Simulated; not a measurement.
# Bands by layer and vacuum level of trilayer T-PtS2, part 2 of 4

Wanted: the bands by layer, the work function or ionisation potential, and valence spectra of trilayer T-PtS2.

DFT, PBE, plane-wave PAW, default files, scalar-relativistic (the session's first sound run).

So far, gap on the k-mesh (eV): step 2 (the crystal that the slab is cut from) 0.840.

### 3. Relaxation

System of this step: PtS2. The cell holds 9 atoms: 6 S and 3 Pt. Its edges and angles: a = 3.543 Å, b = 3.543 Å, c = 27.365 Å, α = 90.0°, β = 90.0°, γ = 120.0°. It derives from PtS2. How the cell was made: sheets cut from a layered crystal; 3 sheets. Regions: L1, 1 atom (1 S); L2, 1 atom (1 Pt); L3, 1 atom (1 S); mid, 3 atoms (2 S and 1 Pt); rest, 3 atoms (2 S and 1 Pt). Vacuum lies along c.

The cut or typed positions aren't at rest, and spectra shift with geometry, so the relaxation comes first. A dispersion term is on, which sets the spacing of the sheets.

Input file input.yaml:

```yaml
crystal:
  lattice:
    - [3.5432, 0.0, 0.0]
    - [-1.7716, 3.068501211, 0.0]
    - [0.0, 0.0, 27.3652152]
  atoms:
    - { symbol: S, position: [0.333333333, 0.666666667, 0.725929435] }
    - { symbol: Pt, position: [0.0, 0.0, 0.684131569] }
    - { symbol: S, position: [0.666666667, 0.333333333, 0.642333703] }
    - { symbol: S, position: [0.333333333, 0.666666667, 0.541797866] }
    - { symbol: Pt, position: [0.0, 0.0, 0.5] }
    - { symbol: S, position: [0.666666667, 0.333333333, 0.458202134] }
    - { symbol: S, position: [0.333333333, 0.666666667, 0.357666297] }
    - { symbol: Pt, position: [0.0, 0.0, 0.315868431] }
    - { symbol: S, position: [0.666666667, 0.333333333, 0.274070565] }
kpoints:
  mp_grid: { grid: [6, 6, 1] }
scf:
  occupations: { method: fermi_dirac, width: 0.02 }
  n_extra_bands: 9
hamiltonian:
  xc: pbe
  pseudopotentials: { kind: paw }
  dispersion: d3bj
output:
  forces: true
  write_potential: true
  volumetric_format: []
relax:
  f_tol: 0.03
  max_steps: 45
  cell: { fix: [c, alpha, beta] }
```

Started as:

```console
$ dft run input.yaml --threads 4 --pin off --max-ram 12288MiB --backend cpu --events-out ev --progress --plain --runs-dir out
```

Numbers of over 12 decimals in the logs are rounded to 6 here.

What it wrote:

```text
[...]
Crystal: 9 atoms, lattice volume = 297.523 Å³
Basis set: ecut = 420 eV, 5785 PW (Γ), exchange–correlation on 48×48×384 points (8 copies of the dense FFT grid, shifted against one another)
Bands: 54, of which v1, the nominal top of the filled ones, is band 45 counted from 1 (44 counted from 0)
Symmetry: 12 space group operations
[...]
k-points: 7 of 36
[...]
SCF iter   1: F=—  HF=-42987.574059 eV  |F-HF|=—  |Δ(HF+E_count)|=         —  Δρ=2.48e-3  dr2=2.00e-2  ethr=1.77e-3  ⟨swp⟩=10.9  Hψ=1849  notcnv=0
[...]
SCF iter   8: F=-42987.572842 eV  HF=-42987.572842 eV  |F-HF|=2.27e-8  |Δ(HF+E_count)|=   3.36e-8  Δρ=3.99e-6  dr2=6.31e-8  ethr=1.11e-10  ⟨swp⟩=9.1  Hψ=3183  notcnv=0
SCF 1 converged in 8 iterations: F = -42987.572842 eV  dr2 = 6.31e-8
[...]
relax step   1: F+E_penalty+E_count = -42987.57284189 eV  Δ(F+E_penalty+E_count) = +0.000e0 eV  max|allowed force component| = 1.359e0 eV/Å  Δτ_max = 0.0000 Å  P = +4.447 GPa  Ω = 297.523 Å³  fix = [c, alpha, beta]  reactions: c +4.102 GPa  (8 SCF iters, dr2 threshold 1.00e-7 eV, accepted)
Crystal: 9 atoms, lattice volume = 296.223 Å³
Basis set: ecut = 420 eV, 5749 PW (Γ), exchange–correlation on 48×48×384 points (8 copies of the dense FFT grid, shifted against one another)
[...]
iter 1 solved again at ethr=2.26e-4 eV; its pass at ethr=3.10e-3 eV (dr2=2.03e-1 eV) is discarded
[...]
SCF iter   8: F=-42987.930840 eV  HF=-42987.930841 eV  |F-HF|=2.11e-7  |Δ(HF+E_count)|=   1.00e-6  Δρ=1.05e-5  dr2=5.24e-7  ethr=1.00e-9  ⟨swp⟩=9.7  Hψ=3268  notcnv=0
SCF 2 converged in 8 iterations: F = -42987.930840 eV  dr2 = 5.24e-7
[...]
relax step   2: F+E_penalty+E_count = -42987.93084040 eV  Δ(F+E_penalty+E_count) = -3.580e-1 eV  max|allowed force component| = 2.572e-1 eV/Å  Δτ_max = 0.1936 Å  P = -0.299 GPa  Ω = 296.223 Å³  energy of the carried Pulay correction = +1.490e-4 eV  fix = [c, alpha, beta]  reactions: c -1.195 GPa  (8 SCF iters, dr2 threshold 9.00e-7 eV, accepted)
Crystal: 9 atoms, lattice volume = 301.061 Å³
Basis set: ecut = 420 eV, 5797 PW (Γ), exchange–correlation on 48×48×384 points (8 copies of the dense FFT grid, shifted against one another)
[...]
SCF iter   8: F=-42987.966603 eV  HF=-42987.966604 eV  |F-HF|=2.96e-7  |Δ(HF+E_count)|=   1.87e-6  Δρ=1.23e-5  dr2=6.81e-7  ethr=1.00e-9  ⟨swp⟩=10.0  Hψ=3450  notcnv=0
SCF 3 converged in 8 iterations: F = -42987.966603 eV  dr2 = 6.81e-7
relax step   3: F+E_penalty+E_count = -42987.96660326 eV  Δ(F+E_penalty+E_count) = -3.576e-2 eV  max|allowed force component| = 5.916e-2 eV/Å  Δτ_max = 0.1513 Å  P = -0.214 GPa  Ω = 301.061 Å³  energy of the carried Pulay correction = -4.023e-4 eV  fix = [c, alpha, beta]  reactions: c -0.318 GPa  (8 SCF iters, dr2 threshold 9.00e-7 eV, accepted)
[...]
relax step   4: F+E_penalty+E_count = -42987.97103563 eV  Δ(F+E_penalty+E_count) = -4.432e-3 eV  max|allowed force component| = 3.519e-2 eV/Å  Δτ_max = 0.1377 Å  P = +0.097 GPa  Ω = 301.522 Å³  energy of the carried Pulay correction = -4.544e-4 eV  fix = [c, alpha, beta]  reactions: c +0.115 GPa  (9 SCF iters, dr2 threshold 2.19e-7 eV, accepted)
[...]
relax step   5: F+E_penalty+E_count = -42987.97166589 eV  Δ(F+E_penalty+E_count) = -6.303e-4 eV  max|allowed force component| = 1.008e-2 eV/Å  Δτ_max = 0.0385 Å  P = -0.008 GPa  Ω = 301.477 Å³  energy of the carried Pulay correction = -4.493e-4 eV  fix = [c, alpha, beta]  reactions: c -0.017 GPa  (8 SCF iters, dr2 threshold 7.74e-8 eV, accepted)
[...]
SCF iter   1: F=—  HF=-42987.971635 eV  |F-HF|=—  |Δ(HF+E_count)|=         —  Δρ=2.94e-5  dr2=2.23e-7  ethr=6.47e-7  ⟨swp⟩=4.1  Hψ=3013  notcnv=0
eigensolver tolerance schedule: the retry pair's looser diagonalisation over-reported the residual by 2611.84 of it (diagonalisation noise at 1.20 of the residual, at the tolerance the schedule requests for it); recorded, not acted on — ethr = c·dr2/N_el stays at c = 1.0e-1
[...]
SCF iter   2: F=—  HF=-42987.971992 eV  |F-HF|=—  |Δ(HF+E_count)|=   3.57e-4  Δρ=1.43e-5  dr2=5.06e-8  ethr=2.48e-10  ⟨swp⟩=3.1  Hψ=988  notcnv=0
[...]
SCF iter   6: F=-42987.972072 eV  HF=-42987.972072 eV  |F-HF|=1.46e-10  |Δ(HF+E_count)|=   6.50e-8  Δρ=1.11e-7  dr2=5.97e-11  ethr=1.00e-12  ⟨swp⟩=9.7  Hψ=2137  notcnv=0
SCF 6 converged in 6 iterations: F = -42987.972072 eV  dr2 = 5.97e-11
relax step   6: F+E_penalty+E_count = -42987.97207221 eV  Δ(F+E_penalty+E_count) = -4.063e-4 eV  max|allowed force component| = 1.009e-2 eV/Å  Δτ_max = 0.0000 Å  P = -0.010 GPa  Ω = 301.477 Å³  fix = [c, alpha, beta]  reactions: c -0.020 GPa  stress off target by 4.99e-3 GPa on what of the cell is left free  SCF on the basis re-selected at this cell (its energy is not comparable with the rows above)  (6 SCF iters)
basis re-selected at this cell: Δ(F+E_penalty+E_count) = -4.063e-4 eV, ΔP = -0.002 GPa vs the last step (what re-selecting the basis moved, of the pressure what is left beyond the Pulay correction that the steps carried, after the strain that the cell walked since its last selection, with what the two solves' SCF thresholds leave and, on support functions, any second-order correction that the steps lacked; it is no m [...]
SCF converged after 6 iterations
Free energy (F): -42987.972072 eV
[...]
Internal energy: -42987.972072 eV  (E = F + TS)
E sigma→0 (E₀):  -42987.972072 eV
Fermi energy:    3.912628 eV
[...]
--- Forces (eV/Å), atoms counted from 1 ---
  atom   1  S     -0.00000000    -0.00000000     0.00506491
  atom   2  Pt     0.00000000     0.00000000    -0.01008856
  atom   3  S      0.00000000     0.00000000     0.00185235
  atom   4  S     -0.00000000    -0.00000000     0.00217908
  atom   5  Pt     0.00000000     0.00000000     0.00000000
  atom   6  S      0.00000000     0.00000000    -0.00217908
  atom   7  S      0.00000000    -0.00000000    -0.00185235
  atom   8  Pt     0.00000000    -0.00000000     0.01008856
  atom   9  S      0.00000000     0.00000000    -0.00506491
  max |Σ_I F_I| component: 4.63e-18 eV/Å
--- Stress (GPa, compression-positive) ---
       -0.004989      -0.000000      -0.000000
       -0.000000      -0.004989      -0.000000
       -0.000000      -0.000000      -0.019616
  P = ⅓ Tr σ = -0.0099 GPa (-0.099 kbar)
--- Band table (eV; the first three rows and the last of 7) ---
  k-point 0: bands = [... 41 lower, 2.3726, 2.3726, 2.8105, 3.5430, 5.3841, 5.3841, 5.7762, 5.7762, ... 5 higher]
  k-point 1: bands = [... 41 lower, 2.4585, 2.4674, 3.0834, 3.5001, 4.7411, 4.8612, 4.9951, 5.0610, ... 5 higher]
  k-point 2: bands = [... 41 lower, 1.7136, 1.8540, 2.2147, 2.8113, 4.3250, 4.8890, 4.9198, 5.4177, ... 5 higher]
  k-point 6: bands = [... 41 lower, 1.7979, 1.7979, 2.0421, 2.0421, 4.3178, 4.3178, 4.9233, 4.9233, ... 5 higher]
--- Relaxed structure (5 steps of the walk, 5 accepted, 1 SCFs on fresh bases) ---
  F+E_penalty+E_count = -42987.97207221 eV   max|allowed force component| = 1.009e-2 eV/Å   (the final SCF, on the basis selected at the relaxed cell)
  cell:  # Å, volume = 301.4772 Å³
    - [3.566667, 0.0, 0]
    - [-1.783333, 3.088824, 0]
    - [0, 0, 27.3652152]
  atoms:
    - { symbol: S, position: [0.333333, 0.666667, 0.718105] }
    - { symbol: Pt, position: [0, 0, 0.672846] }
    - { symbol: S, position: [0.666667, 0.333333, 0.628744] }
    - { symbol: S, position: [0.333333, 0.666667, 0.544408] }
    - { symbol: Pt, position: [0, 0, 0.500000] }
    - { symbol: S, position: [0.666667, 0.333333, 0.455592] }
    - { symbol: S, position: [0.333333, 0.666667, 0.371256] }
    - { symbol: Pt, position: [0, 0, 0.327154] }
    - { symbol: S, position: [0.666667, 0.333333, 0.281895] }
```

Run time: 13 s. Hardware: 4 threads of Arm Neoverse V1, shared host; peak memory 0.77 GiB.

The steps of the relaxation:

| step | energy less that of the first step (eV) | largest force component (eV/Å) | pressure (GPa) | volume (Å³) |
| --- | --- | --- | --- | --- |
| 1 | 0.0000 | 1.3595 | 4.45 | 297.52 |
| 2 | -0.3580 | 0.2572 | -0.30 | 296.22 |
| 3 | -0.3938 | 0.0592 | -0.21 | 301.06 |
| 4 | -0.3982 | 0.0352 | 0.10 | 301.52 |
| 5 | -0.3988 | 0.0101 | -0.01 | 301.48 |
| 6* | -0.3992 | 0.0101 | -0.01 | 301.48 |

Relaxation steps marked * repeat the geometry before them on a plane-wave basis chosen anew for their cell, so energy and pressure can jump there.

The run keeps the 12 symmetry operations that it works with, so distortions that break them were not tested.

| cell as run | before | after | change |
| --- | --- | --- | --- |
| a (Å) | 3.543 | 3.567 | +0.7 % |
| b (Å) | 3.543 | 3.567 | +0.7 % |

The atoms that moved most (Å, along periodic axes as changes of fractional coordinates times the final cell, across vacuum about the mean position):

| atom | dx | dy | dz | length |
| --- | --- | --- | --- | --- |
| S7 | 0.000 | 0.000 | 0.372 | 0.372 |
| S3 | 0.000 | 0.000 | -0.372 | 0.372 |
| Pt8 | 0.000 | 0.000 | 0.309 | 0.309 |
| Pt2 | 0.000 | 0.000 | -0.309 | 0.309 |
| S9 | 0.000 | 0.000 | 0.214 | 0.214 |
| S1 | 0.000 | 0.000 | -0.214 | 0.214 |
| S4 | 0.000 | 0.000 | 0.071 | 0.071 |
| S6 | 0.000 | 0.000 | -0.071 | 0.071 |

A gap read on the k-mesh alone can miss the band edges.

Numbers from this step:

- free energy: -42987.9721 eV
- Fermi energy: 3.913 eV
- pressure: -0.009865 GPa
- gap on the k-mesh: 0.7748 eV
- ionisation potential, upper face: 5.467 eV
- upper vacuum level less the lowest empty level (Kohn–Sham affinity): 4.692 eV
- ionisation potential, lower face: 5.467 eV

The relaxation ends with a largest force component of 0.010 eV/Å.

### 4. Bands by layer

The main run: bands along the zone's path, each state's share in the top and middle regions, the DOS and the planar potential.

Input file input.yaml:

```yaml
crystal:
  lattice:
    - [3.566666511, 0.0, 0.0]
    - [-1.7833332555, 3.0888238053, 0.0]
    - [0.0, 0.0, 27.3652152]
  atoms:
    - { symbol: S, position: [0.3333333333, 0.6666666667, 0.718105142] }
    - { symbol: Pt, position: [0.0, 0.0, 0.6728457604] }
    - { symbol: S, position: [0.6666666667, 0.3333333333, 0.628744439] }
    - { symbol: S, position: [0.3333333333, 0.6666666667, 0.544407501] }
    - { symbol: Pt, position: [0.0, 0.0, 0.5] }
    - { symbol: S, position: [0.6666666667, 0.3333333333, 0.455592499] }
    - { symbol: S, position: [0.3333333333, 0.6666666667, 0.371255561] }
    - { symbol: Pt, position: [0.0, 0.0, 0.3271542396] }
    - { symbol: S, position: [0.6666666667, 0.3333333333, 0.281894858] }
kpoints:
  mp_grid: { grid: [12, 12, 1] }
scf:
  occupations: { method: fermi_dirac, width: 0.02 }
  n_extra_bands: 10
hamiltonian:
  xc: pbe
  pseudopotentials: { kind: paw }
output:
  forces: true
  write_potential: true
  volumetric_format: []
  efg: { contact_densities: true }
  dos:
    projected: true
    de: 0.05
    e_range: [-30, 12]
    method: { smearing: { sigma: 0.12, scheme: gaussian } }
  eigenstates:
    kpoints:
      - [0.33333333, 0.33333333, 0.0]
      - [0.31666667, 0.31666667, 0.0]
      - [0.3, 0.3, 0.0]
      - [0.28333333, 0.28333333, 0.0]
      - [0.26666667, 0.26666667, 0.0]
      - [0.25, 0.25, 0.0]
      # [... 40 more points ...]
      - [0.36666667, 0.26666667, 0.0]
      - [0.35, 0.3, 0.0]
    e_range: [-8.0, 6.0]
    unfold:
      supercell_matrix: [[1, 0, 0], [0, 1, 0], [0, 0, 1]]
      layers:
        axis: 3
        edges: [0.135724, 0.413424, 0.413524, 0.586476, 0.586576, 0.864275]
```

What it wrote:

```text
[...]
Crystal: 9 atoms, lattice volume = 301.477 Å³
Basis set: ecut = 420 eV, 5821 PW (Γ), exchange–correlation on 48×48×384 points (8 copies of the dense FFT grid, shifted against one another)
Bands: 55, of which v1, the nominal top of the filled ones, is band 45 counted from 1 (44 counted from 0)
Symmetry: 12 space group operations
[...]
k-points: 19 of 144
[...]
SCF iter   1: F=—  HF=-42984.496955 eV  |F-HF|=—  |Δ(HF+E_count)|=         —  Δρ=2.48e-3  dr2=1.74e-2  ethr=1.77e-3  ⟨swp⟩=10.2  Hψ=5127  notcnv=0  defer=1
[...]
SCF iter   9: F=-42984.499056 eV  HF=-42984.499056 eV  |F-HF|=1.24e-9  |Δ(HF+E_count)|=   3.56e-8  Δρ=1.82e-6  dr2=1.28e-8  ethr=1.11e-10  ⟨swp⟩=16.8  Hψ=8724  notcnv=0
SCF 1 converged in 9 iterations: F = -42984.499056 eV  dr2 = 1.28e-8
[...]
NSCF: frozen V_eff on 48 k-points
SCF converged after 9 iterations
Free energy (F): -42984.499056 eV
[...]
Internal energy: -42984.499056 eV  (E = F + TS)
E sigma→0 (E₀):  -42984.499056 eV
Fermi energy:    3.907019 eV
[...]
--- Forces (eV/Å), atoms counted from 1 ---
  atom   1  S      0.00000000    -0.00000000     0.09898776
  atom   2  Pt     0.00000000     0.00000000     0.12201996
  atom   3  S      0.00000000     0.00000000     0.06707198
  atom   4  S      0.00000000    -0.00000000    -0.01047097
  atom   5  Pt    -0.00000000     0.00000000     0.00000000
  atom   6  S      0.00000000     0.00000000     0.01047097
  atom   7  S     -0.00000000    -0.00000000    -0.06707198
  atom   8  Pt    -0.00000000    -0.00000000    -0.12201996
  atom   9  S      0.00000000     0.00000000    -0.09898776
  max |Σ_I F_I| component: 2.14e-17 eV/Å
[...]
atom   1  S  V_zz =    -6.117456   η = 0.0000   by run symmetry: allowed
            electrostatic potential = -1628.833996 V   contact ρ = 19771.926213 e/Å³
  atom   2  Pt V_zz =    +8.199704   η = 0.0000   by run symmetry: allowed
            electrostatic potential = -16104.081498 V   contact ρ = 12084566.703342 e/Å³
  atom   3  S  V_zz =    -4.929000   η = 0.0000   by run symmetry: allowed
            electrostatic potential = -1628.612130 V   contact ρ = 19772.840028 e/Å³
  atom   4  S  V_zz =    -4.701008   η = 0.0000   by run symmetry: allowed
            electrostatic potential = -1628.628494 V   contact ρ = 19772.890129 e/Å³
  atom   5  Pt V_zz =    +8.681037   η = 0.0000   by run symmetry: allowed
            electrostatic potential = -16104.048356 V   contact ρ = 12084570.042393 e/Å³
  atom   6  S  V_zz =    -4.701008   η = 0.0000   by run symmetry: allowed
            electrostatic potential = -1628.628494 V   contact ρ = 19772.890129 e/Å³
  atom   7  S  V_zz =    -4.929000   η = 0.0000   by run symmetry: allowed
            electrostatic potential = -1628.612130 V   contact ρ = 19772.840028 e/Å³
  atom   8  Pt V_zz =    +8.199704   η = 0.0000   by run symmetry: allowed
            electrostatic potential = -16104.081498 V   contact ρ = 12084566.703342 e/Å³
  atom   9  S  V_zz =    -6.117456   η = 0.0000   by run symmetry: allowed
            electrostatic potential = -1628.833996 V   contact ρ = 19771.926213 e/Å³
--- Band table (eV; the first three rows and the last of 19) ---
  k-point 0: bands = [... 41 lower, 2.3723, 2.3723, 2.8096, 3.5438, 5.3823, 5.3823, 5.7758, 5.7758, ... 6 higher]
  k-point 1: bands = [... 41 lower, 2.4177, 2.4413, 3.2372, 3.5897, 5.0766, 5.2410, 5.3700, 5.6666, ... 6 higher]
  k-point 2: bands = [... 41 lower, 2.4580, 2.4681, 3.0827, 3.4994, 4.7405, 4.8603, 4.9933, 5.0601, ... 6 higher]
  k-point 18: bands = [... 41 lower, 1.7973, 1.7973, 2.0415, 2.0415, 4.3166, 4.3166, 4.9232, 4.9232, ... 6 higher]
```

Wall time 17 s (4 threads); peak memory 0.96 GiB.

Numbers from this step:

```
free energy                                                         : -42984.4991 eV
Fermi energy                                                        : 3.907 eV
gap on the k-mesh                                                   : 0.6388 eV
share of occupied states in no projected shell                      : 0.0103 of the occupied states in the window
ionisation potential, upper face                                    : 5.421 eV
upper vacuum level less the lowest empty level (Kohn–Sham affinity) : 4.838 eV
ionisation potential, lower face                                    : 5.421 eV
gap on the path                                                     : 0.583 eV
```

A(k,E), total over k along the path and E. Zero: valence-band maximum.

Ten even steps from '0' (0.1 eV⁻¹) to '9' (12.2 eV⁻¹), each cell a mean:
```
000000000012221000011111100000
000000000000000000000000000000
000000000000000000000000000000
000000000000000000000000000000
010000000123432111111222211110
222332234333234322222333332222
222233332210001232222222223322
221111111000000001110000000122
000000000111111100000000000000
000001122111111111100000000000
001121234443334443211100000000
432123544335654345642111122234
343343211133233211245321233443
112442112321112331113675432111
345433321000000012333379977643
320000000256665311123432332123
654332346521112443333222234456
123444431000000013212222233321
012334322111111122322122223310
554334443221112234665544333355
554444335677777653332100001245
011100011111111111112222223310
```
Columns: k along the path (Å⁻¹) from 0 to 2.78; rows upwards: E (eV) from -7.38 to 4.79.

A(k,E), top over k along the path and E. Zero: valence-band maximum.

Values in eV⁻¹, 12 rows by 16 columns, each cell a mean:
```
0.04 0.04 0.03 0.03 0.05 0.34 0.80 0.59 0.11 0.11 0.29 0.47 0.48 0.18 0.05 0.04
0.03 0.03 0.03 0.03 0.04 0.06 0.11 0.09 0.05 0.04 0.05 0.06 0.07 0.05 0.04 0.03
0.47 0.47 0.41 0.38 0.43 1.03 1.50 1.28 0.71 0.57 0.76 0.94 1.18 0.84 0.50 0.46
1.10 1.19 1.34 1.32 1.34 0.84 0.34 0.58 1.14 1.09 0.94 0.89 0.67 1.01 1.30 1.13
0.35 0.27 0.19 0.27 0.36 0.41 0.29 0.35 0.38 0.33 0.24 0.08 0.06 0.07 0.12 0.33
0.20 0.47 0.71 1.05 1.54 1.36 1.19 1.30 1.49 1.15 0.53 0.25 0.09 0.10 0.20 0.17
1.66 1.24 1.36 1.63 1.14 1.39 2.00 1.72 1.13 1.63 1.96 1.06 0.68 1.18 1.46 1.69
0.98 1.83 1.64 1.02 0.93 0.74 0.45 0.55 0.92 0.93 1.16 2.27 3.17 2.23 1.55 0.95
1.52 0.58 0.35 0.33 0.94 1.72 1.75 1.74 1.37 0.96 1.13 1.39 1.14 1.47 1.25 1.60
1.45 1.77 1.85 1.87 1.23 0.30 0.18 0.22 0.71 1.13 1.07 1.18 1.22 1.40 1.73 1.41
1.75 1.64 1.75 1.94 1.67 1.11 0.93 0.98 1.43 1.96 1.88 1.46 1.32 1.22 1.35 1.76
1.03 1.08 0.90 0.71 0.95 1.58 1.79 1.73 1.23 0.76 0.84 0.86 0.65 0.78 1.01 1.02
```
Columns: k along the path (Å⁻¹) from 0 to 2.78; rows upwards: E (eV) from -7.38 to 4.79.

A(k,E), middle over k along the path and E. Zero: valence-band maximum.

Values in eV⁻¹, 12 rows by 16 columns, each cell a mean:
```
0.06 0.04 0.03 0.03 0.03 0.20 0.52 0.38 0.06 0.13 0.24 0.27 0.31 0.12 0.05 0.06
0.04 0.04 0.04 0.03 0.04 0.06 0.11 0.08 0.05 0.04 0.05 0.06 0.07 0.05 0.04 0.04
0.81 0.74 0.64 0.59 0.50 0.86 1.20 0.98 0.56 0.58 0.81 0.82 0.85 0.81 0.70 0.79
0.68 0.88 1.09 1.04 1.24 1.00 0.63 0.87 1.31 1.11 0.82 0.98 0.97 1.01 1.05 0.71
0.40 0.30 0.21 0.33 0.46 0.66 0.48 0.56 0.55 0.37 0.30 0.09 0.06 0.08 0.15 0.39
0.19 0.41 0.52 0.86 1.00 0.74 0.97 0.88 0.83 0.83 0.53 0.36 0.12 0.12 0.25 0.17
1.61 1.09 1.32 1.67 1.53 1.51 1.78 1.62 1.50 1.82 1.74 0.80 0.74 0.95 1.17 1.64
0.84 1.83 1.79 1.11 0.95 0.97 0.68 0.84 0.99 0.92 1.20 2.16 2.53 2.11 1.49 0.82
1.54 0.70 0.46 0.39 0.71 1.66 1.77 1.73 1.24 0.93 1.25 1.70 1.82 1.82 1.53 1.62
1.57 1.74 1.70 1.78 1.55 0.42 0.21 0.27 0.92 1.15 0.98 0.88 0.68 1.03 1.54 1.51
1.28 1.33 1.43 1.56 1.06 0.70 0.61 0.65 0.87 1.65 1.84 1.62 1.69 1.48 1.32 1.30
1.55 1.46 1.34 1.17 1.48 1.94 2.08 2.03 1.71 1.14 0.98 0.75 0.42 0.58 1.19 1.52
```
Columns: k along the path (Å⁻¹) from 0 to 2.78; rows upwards: E (eV) from -7.38 to 4.79.

(Continued in part 3 of 4.)

[Logs are printed without paths, hosts, clocks, repeated set-up lines and the standing remarks that a program may print on its own settings, such as how far it seeks lower states.]

[Hosts, paths, dates, database ids (printed as entryN), source tags and the programs' standing remarks are cut or masked in the printed files.]

[Maps of the electrostatic potential energy from the program leave out the sawtooth potential of an applied field or a dipole correction, so their vacuum need not be flat; work functions include it.]
